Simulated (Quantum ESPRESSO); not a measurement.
# CrPbO3: parallel and opposed starts

Aim: find out which collinear order of CrPbO3 costs least.

Calculated with Quantum ESPRESSO 7.5; PBE with U = 3.5 eV on Cr d (ortho-atomic projectors); plane waves with GBRV 1.5 PBE potentials, no spin-orbit coupling.

The experiments to compare with:

For PbCrO3, cubic perovskite (earlier literature sample), “Unraveling structural, electronic, and magnetic ambiguities in Pb1-deltaCrO3 with an insulating charge-transfer band structure” (2024, arxiv:2410.11649) quotes earlier work: moment (ordered Cr moment from earlier neutron diffraction) 2.2 μB [literature value quoted from earlier neutron diffraction; measurement temperature not …].

## 1. The starting structure

It takes space group Pm-3m (No. 221, cubic). Conventional cell: a = 4.011 Å, b = 4.011 Å, c = 4.011 Å, α = 90.00°, β = 90.00°, γ = 90.00°. Cr has 6 O at 2.01 Å nearest. Nearest to Pb lie 12 O at 2.84 Å. Nearest to O lie 2 Cr at 2.01 Å. Farther neighbours and most contacts between anions are not listed.

The cell comes from Materials Project 2023-11-01, a database of computed structures, and need not be the stable phase.

## 2. Run 1 (ferro +)

The signs are those of the starting moments on the seeded atoms, the atoms that are given a moment.

pw.in reads:

```
&CONTROL
  calculation = 'scf'
  prefix = 'pwscf'
  outdir = './tmp'
  pseudo_dir = './pseudo'
  disk_io = 'nowf'
/
&SYSTEM
  ibrav = 0
  celldm(1) = 8
  nat = 5
  ntyp = 3
  ecutwfc = 40
  ecutrho = 280
  nbnd = 34
  occupations = 'smearing'
  smearing = 'fd'
  degauss = 0.00367493
  nspin = 2
  starting_magnetization(1) = 0.2143
  starting_magnetization(2) = 0
  starting_magnetization(3) = 0
/
&ELECTRONS
  conv_thr = 1d-08
  electron_maxstep = 150
  mixing_beta = 0.3
/
ATOMIC_SPECIES
Cr     51.9961 cr_pbe_v1.5.uspp.F.UPF
Pb    207.2000 pb_pbe_v1.uspp.F.UPF
O      15.9990 o_pbe_v1.2.uspp.F.UPF
CELL_PARAMETERS alat
   0.9475086788874    0.0000000000000    0.0000000000000
   0.0000000000000    0.9475086788874    0.0000000000000
   0.0000000000000    0.0000000000000    0.9475086788874
ATOMIC_POSITIONS crystal
Cr      0.0000000000    0.0000000000    0.0000000000
Pb      0.5000000000    0.5000000000    0.5000000000
O       0.0000000000    0.0000000000    0.5000000000
O       0.0000000000    0.5000000000    0.0000000000
O       0.5000000000    0.0000000000    0.0000000000
K_POINTS automatic
6 6 6 0 0 0
HUBBARD {ortho-atomic}
U Cr-3d 3.5000
```

Launch:

```sh
$ OMP_NUM_THREADS=1 mpirun -n 4 pw.x -nk 4 -in pw.in > pw.out
```

What it wrote:

```text
Program PWSCF v.7.5 starts

     Message from routine setup:
     using ibrav=0 with symmetry is DISCOURAGED, use correct ibrav instead

     K-points division:     npool     =       4
     Subspace diagonalization in iterative solution of the eigenvalue problem:

     G-vector sticks info
     --------------------
     sticks:   dense  smooth     PW     G-vecs:    dense   smooth      PW
     Sum        1281     733    225                34457    14795    2553

     Using Slab Decomposition

     bravais-lattice index     =            0
     lattice parameter (alat)  =       8.0000  a.u.
     unit-cell volume          =     435.5315 (a.u.)^3
     number of atoms/cell      =            5
     number of atomic types    =            3
     number of electrons       =        46.00
     number of Kohn-Sham states=           34
     kinetic-energy cutoff     =      40.0000  Ry
     charge density cutoff     =     280.0000  Ry
     scf convergence threshold =      1.0E-08
     mixing beta               =       0.3000
     number of iterations used =            8  plain     mixing
     Exchange-correlation= SLA  PW   PBE  PBE
                           (   1   4   3   4   0   0   0)
     Hubbard projectors: ortho-atomic
     Hubbard parameters of DFT+U (Dudarev formulation) in eV:
     U(Cr-3d) =  3.5000

     Internal variables: lda_plus_u =T, lda_plus_u_kind = 0

     Internal variables: orbital_resolved =F, hub_pot_fix =F, apply_U = F

     celldm(1)=   8.000000  celldm(2)=   0.000000  celldm(3)=   0.000000
     celldm(4)=   0.000000  celldm(5)=   0.000000  celldm(6)=   0.000000

     crystal axes: (cart. coord. in units of alat)
               a(1) = (   0.947509   0.000000   0.000000 )
               a(2) = (   0.000000   0.947509   0.000000 )
               a(3) = (   0.000000   0.000000   0.947509 )

     reciprocal axes: (cart. coord. in units 2 pi/alat)
               b(1) = (  1.055399  0.000000  0.000000 )
               b(2) = (  0.000000  1.055399  0.000000 )
               b(3) = (  0.000000  0.000000  1.055399 )

     PseudoPot. # 1 for Cr read from file:
     cr_pbe_v1.5.uspp.F.UPF
     Pseudo is Ultrasoft + core correction, Zval = 14.0
     Generated by new atomic code, or converted to UPF format
     Using radial grid of  857 points,  6 beta functions with:
                l(1) =   0
                l(2) =   0
                l(3) =   1
                l(4) =   1
                l(5) =   2
                l(6) =   2
     Q(r) pseudized with  8 coefficients,  rinner =    0.950   0.950   0.950
                                                       0.950   0.950

     PseudoPot. # 2 for Pb read from file:
     pb_pbe_v1.uspp.F.UPF
     Pseudo is Ultrasoft + core correction, Zval = 14.0
     Generated by new atomic code, or converted to UPF format
     Using radial grid of  899 points,  6 beta functions with:
                l(1) =   0
                l(2) =   0
                l(3) =   1
                l(4) =   1
                l(5) =   2
                l(6) =   2
     Q(r) pseudized with  6 coefficients,  rinner =    1.000   1.000   1.000
                                                       1.000   1.000

     PseudoPot. # 3 for O  read from file:
     o_pbe_v1.2.uspp.F.UPF
     Pseudo is Ultrasoft + core correction, Zval =  6.0
     Generated by new atomic code, or converted to UPF format
     Using radial grid of  737 points,  5 beta functions with:
                l(1) =   0
                l(2) =   0
                l(3) =   1
                l(4) =   1
                l(5) =   2
     Q(r) pseudized with  8 coefficients,  rinner =    0.900   0.900   0.900
                                                       0.900   0.900

     atomic species   valence    mass     pseudopotential
     Cr               14.00    51.99610     Cr( 1.00)
     Pb               14.00   207.20000     Pb( 1.00)
     O                 6.00    15.99900     O ( 1.00)

     Starting magnetic structure
     atomic species   magnetization
     Cr              0.214
     Pb              0.000
     O               0.000

     48 Sym. Ops., with inversion, found

   Cartesian axes

     site n.     atom                  positions (alat units)
         1        Cr     tau(   1) = (   0.0000000   0.0000000   0.0000000  )
         2        Pb     tau(   2) = (   0.4737543   0.4737543   0.4737543  )
         3        O      tau(   3) = (   0.0000000   0.0000000   0.4737543  )
         4        O      tau(   4) = (   0.0000000   0.4737543   0.0000000  )
         5        O      tau(   5) = (   0.4737543   0.0000000   0.0000000  )

     number of k points=    20  Fermi-Dirac smearing, width (Ry)=  0.0037
                       cart. coord. in units 2pi/alat
        k(    1) = (   0.0000000   0.0000000   0.0000000), wk =   0.0046296
        k(    2) = (   0.0000000   0.0000000   0.1758999), wk =   0.0277778
        k(    3) = (   0.0000000   0.0000000   0.3517998), wk =   0.0277778
        k(    4) = (   0.0000000   0.0000000  -0.5276997), wk =   0.0138889
        k(    5) = (   0.0000000   0.1758999   0.1758999), wk =   0.0555556
        [... 15 further k-points ...]

     Dense  grid:    34457 G-vectors     FFT dimensions: (  45,  45,  45)

     Smooth grid:    14795 G-vectors     FFT dimensions: (  32,  32,  32)

     Check: negative core charge=   -0.000005
     Generating pointlists ...
     new r_m :   0.1954 (alat units)  1.5634 (a.u.) for type    1
     new r_m :   0.2764 (alat units)  2.2110 (a.u.) for type    2
     new r_m :   0.1954 (alat units)  1.5634 (a.u.) for type    3

     Initial potential from superposition of free atoms

     starting charge      44.9976, renormalised to      46.0000

     negative rho (up, down):  8.820E-03 8.486E-03

     STARTING HUBBARD OCCUPATIONS:

     =================== HUBBARD OCCUPATIONS ===================
     ------------------------ ATOM    1 ------------------------
     Tr[ns(  1)] (up, down, total) =   3.40000  0.00000  3.40000
     Atomic magnetic moment for atom   1 =   3.40000
     [... lines left out ...]
     Number of occupied Hubbard levels =    3.4000

     Atomic wfc used for Hubbard projectors are orthogonalized

     Starting wfcs are   31 randomized atomic wfcs +    3 random wfcs

     Self-consistent Calculation

     iteration #  1     ecut=    40.00 Ry     beta= 0.30
     Davidson diagonalization with overlap
     ethr =  1.00E-02,  avg # of iterations =  4.6

     =================== HUBBARD OCCUPATIONS ===================
     ------------------------ ATOM    1 ------------------------
     Tr[ns(  1)] (up, down, total) =   2.68627  0.38620  3.07246
     Atomic magnetic moment for atom   1 =   2.30007
     [... lines left out ...]
     Number of occupied Hubbard levels =    3.0725

     negative rho (up, down):  7.904E-03 8.134E-03

     total energy              =    -436.03811926 Ry
     estimated scf accuracy    <       1.80793770 Ry

     total magnetization       =     2.00 Bohr mag/cell
     absolute magnetization    =     2.53 Bohr mag/cell

     iteration #  2     ecut=    40.00 Ry     beta= 0.30
     Davidson diagonalization with overlap
     ethr =  3.93E-03,  avg # of iterations =  1.9

     negative rho (up, down):  7.508E-03 8.075E-03

     total energy              =    -436.16725650 Ry
     estimated scf accuracy    <       1.99969704 Ry

     total magnetization       =     2.76 Bohr mag/cell
     absolute magnetization    =     3.38 Bohr mag/cell

     iteration #  3     ecut=    40.00 Ry     beta= 0.30
     Davidson diagonalization with overlap
     ethr =  3.93E-03,  avg # of iterations =  1.0

     negative rho (up, down):  7.066E-03 8.132E-03

     total energy              =    -436.42784767 Ry
     estimated scf accuracy    <       0.20028073 Ry

     total magnetization       =     2.00 Bohr mag/cell
     absolute magnetization    =     2.83 Bohr mag/cell

     [... further iterations left out ...]

     iteration # 11     ecut=    40.00 Ry     beta= 0.30
     Davidson diagonalization with overlap
     ethr =  5.81E-09,  avg # of iterations =  4.1

     negative rho (up, down):  6.934E-03 1.096E-02

     total energy              =    -436.45972276 Ry
     estimated scf accuracy    <       0.00000022 Ry

     total magnetization       =     2.00 Bohr mag/cell
     absolute magnetization    =     3.43 Bohr mag/cell

     iteration # 12     ecut=    40.00 Ry     beta= 0.30
     Davidson diagonalization with overlap
     ethr =  4.87E-10,  avg # of iterations =  3.3

     negative rho (up, down):  6.938E-03 1.096E-02

     total energy              =    -436.45972309 Ry
     estimated scf accuracy    <       0.00000024 Ry

     total magnetization       =     2.00 Bohr mag/cell
     absolute magnetization    =     3.43 Bohr mag/cell

     iteration # 13     ecut=    40.00 Ry     beta= 0.30
     Davidson diagonalization with overlap
     ethr =  4.87E-10,  avg # of iterations =  2.0

     negative rho (up, down):  6.937E-03 1.096E-02

     total energy              =    -436.45972328 Ry
     estimated scf accuracy    <       0.00000004 Ry

     total magnetization       =     2.00 Bohr mag/cell
     absolute magnetization    =     3.43 Bohr mag/cell

     iteration # 14     ecut=    40.00 Ry     beta= 0.30
     Davidson diagonalization with overlap
     ethr =  7.83E-11,  avg # of iterations =  1.2

     negative rho (up, down):  6.937E-03 1.096E-02

     Magnetic moment per site  (integrated on atomic sphere of radius R)
     atom   1 (R=0.195)  charge= 10.8486  magn=  2.2723
     atom   2 (R=0.276)  charge= 11.2643  magn= -0.0394
     atom   3 (R=0.195)  charge=  5.4148  magn= -0.2099
     atom   4 (R=0.195)  charge=  5.4148  magn= -0.2099
     atom   5 (R=0.195)  charge=  5.4148  magn= -0.2099

     End of self-consistent calculation

     =================== HUBBARD OCCUPATIONS ===================
     ------------------------ ATOM    1 ------------------------
     Tr[ns(  1)] (up, down, total) =   3.37799  0.64987  4.02786
     Atomic magnetic moment for atom   1 =   2.72812
     [... lines left out ...]
     Number of occupied Hubbard levels =    4.0279

     [... lines left out ...]
     the Fermi energy is     9.7374 ev

!    total energy              =    -436.45972339 Ry
     estimated scf accuracy    <          2.9E-09 Ry
     smearing contrib. (-TS)   =      -0.00182731 Ry
     internal energy E=F+TS    =    -436.45789607 Ry

     The total energy is F=E-TS. E is the sum of the following terms:
     one-electron contribution =    -135.77048870 Ry
     hartree contribution      =      97.01244239 Ry
     xc contribution           =    -107.51902361 Ry
     ewald contribution        =    -290.33678971 Ry
     Hubbard energy            =       0.15596355 Ry

     total magnetization       =     2.00 Bohr mag/cell
     absolute magnetization    =     3.43 Bohr mag/cell

     convergence has been achieved in  14 iterations

=------------------------------------------------------------------------------=
   JOB DONE.
=------------------------------------------------------------------------------=
```

The job ended after 13 s (4 MPI ranks of Intel Xeon 6975P-C (Granite Rapids), shared host; peak memory 0.47 GiB; 52 s of CPU time).

Spin moment in the atom's sphere by atom:

| atom | spin moment in the atom's sphere (μB) |
| --- | --- |
| Cr1 | 2.27 |
| Pb2 | -0.04 |
| O3 | -0.21 |
| O4 | -0.21 |
| O5 | -0.21 |

Read from the output:

| Quantity | Value |
| --- | --- |
| smearing term TS | 0.02486 eV |
| magnetization | 2.001 μB |
| absolute magnetization | 3.435 μB |
| final state | ferromagnetic |

(Part 1 of 3 ends here.)

[Logs and program files are shortened in this print: banners, set-up blocks, solver, clock and traceback lines can be left out without a mark of their own.]

[Logs are printed without paths, hosts, clocks, repeated set-up lines and the standing remarks that a program may print on its own settings, such as how far it seeks lower states.]

[Hosts, paths, dates, database ids (printed as entryN), source tags and the programs' standing remarks are cut or masked in the printed files.]

[Where a cell is said to come from a database of computed structures, the database is the Materials Project.]
